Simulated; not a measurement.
```xyz
3
Lattice="0.000 2.477 2.477 2.477 0.000 2.477 2.477 2.477 0.000" Properties=species:S:1:pos:R:3 pbc="T T T" subject="LuH2 (Fm-3m): phonons and vibrational spectra" method="DFT PBEsol, scalar-relativistic, plane waves, norm-conserving pseudopotentials" program="unnamed code" settings_of_one_run="cutoff 1360.57 eV, 16×16×16 k-mesh, Methfessel-Paxton occupations, smearing width 0.15 eV" cost="4 runs, 3.6 min in all on 4 threads of Arm Neoverse N1, shared host (the runs of this entry)" notes="With no gap, or one that is small against the smearing, the frequencies hang on the k mesh and the smearing, most of all near Kohn anomalies. The phonon runs are without spin polarisation, although the cell has an odd electron count. Spin-orbit coupling is left out, which can matter for the heavy elements here. These are harmonic frequencies at zero temperature: anharmonic shifts, linewidths and thermal expansion are left out." space_group_after_relaxation_within_0p01_a="Fm-3m" volume_per_atom="10.1 Å³" electronic_character="no gap on this mesh" highest_optical_mode_at_the_zone_centre_no_lo_to_term="1206 cm⁻¹" lowest_optical_zone_centre_mode="996 cm⁻¹" imaginary_modes_at_gamma_the_only_wavevector_solved="none"
Lu    0.000    0.000    0.000
H     1.239    1.239    1.239
H     3.716    3.716    3.716
```

[Logs are printed without paths, hosts, clocks, repeated set-up lines and the standing remarks that a program may print on its own settings, such as how far it seeks lower states.]

[Hosts, paths, dates, database ids (printed as entryN), source tags and the programs' standing remarks are cut or masked in the printed files.]
